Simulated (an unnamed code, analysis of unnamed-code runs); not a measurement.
## Charge-transition level of substitutional B in diamond (r2SCAN): cost of one run

unnamed code; plane-wave PAW DFT, r2SCAN; relaxation of all atoms of a defect supercell. The cell holds 64 atoms.

File relax0/input.yaml:

```yaml
relax:
  f_tol: 0.02
  max_steps: 80
  random_displacement: { amplitude: 0.05, seed: 252 }
crystal:
  lattice:
    - [7.12053983, 0.0, 0.0]
    - [0.0, 7.12053983, 0.0]
    - [0.0, 0.0, 7.12053983]
  atoms:
    - { symbol: C, position: [0.0, 0.0, 0.25] }
    - { symbol: C, position: [0.0, 0.25, 0.0] }
[... 5 atom lines left out ...]
    - { symbol: B, position: [0.375, 0.375, 0.375] }
[... 18 atom lines left out ...]
    - { symbol: C, position: [0.25, 0.5, 0.5] }
[... 14 atom lines left out ...]
    - { symbol: C, position: [0.5, 0.25, 0.5] }
[... 6 atom lines left out ...]
    - { symbol: C, position: [0.5, 0.5, 0.25] }
[... 14 atom lines left out ...]
    - { symbol: C, position: [0.875, 0.875, 0.875] }
  host:
    repeats: [2, 2, 2]
    atoms:
      - { symbol: C, position: [0.0, 0.0, 0.5] }
      - { symbol: C, position: [0.0, 0.5, 0.0] }
      # ... 6 more atoms of the perfect host
basis:
  ecutwfc: 500
  xc_grid: 2
hamiltonian:
  xc: r2scan
kpoints:
  mp_grid: { grid: [1, 1, 1], shift: [0.25, 0.25, 0.25] }
magnetization:
  spin_polarized: true
  initial_magnetization: 1
  spin_locking: { lock_magnetization: hard }
scf:
  occupations: { method: fermi_dirac, width: 0.01 }
  max_iter: 120
output:
  forces: true
  charged_corrections:
    epsilon: 5.88
    static_epsilon: 5.88
    defect_position: [0.375, 0.375, 0.375]
checkpoint:
  write: "../relax0.run"
  compress: false
  write_wavefunctions: true
  write_every: 100000
```

Launch:

```bash
> dft run input.yaml --threads 2 --pin off --max-ram 3768MiB --backend cpu --events-out ev --progress --plain --runs-dir out
```

For reference, a run of the same kind (64 atoms, 1 k-point, 192 bands and 9,093 plane waves; 27 SCF cycles) took 38 s and 0.93 GiB on the same hardware.

**Question.** How long does this run take on 2 threads of Intel Xeon Platinum 8375C at 2.90GHz (Ice Lake), shared host, and how much memory does it need?

A cutoff of 500 eV is a sphere of radius 11.5 Å⁻¹, so a cell of 361 Å³ holds about V·G³/6π² = 9,165 plane waves. The run has 1 k-point, 192 bands, 9,093 plane waves and two spins. Taking the work of a cycle as k-points × spins × bands × plane waves, that is 2 times the reference, or 76 s at the reference's 27 cycles. The run needed 72 SCF cycles over 10 ionic steps, which makes it about 3.4 min. One copy of the wavefunctions takes 0.052 GiB at 16 bytes a coefficient, against 0.026 GiB in the reference; grids, projectors and work arrays come on top. Measured: about 2.5 min, with a peak of 1.4 GiB. The run was quicker than this simple count says.

[Logs are printed without paths, hosts, clocks, repeated set-up lines and the standing remarks that a program may print on its own settings, such as how far it seeks lower states.]

[Hosts, paths, dates, database ids (printed as entryN), source tags and the programs' standing remarks are cut or masked in the printed files.]

[For some hosts the program warned that the k-mesh of the response run may be too coarse for force constants and the static dielectric constant; such warnings are not shown here.]
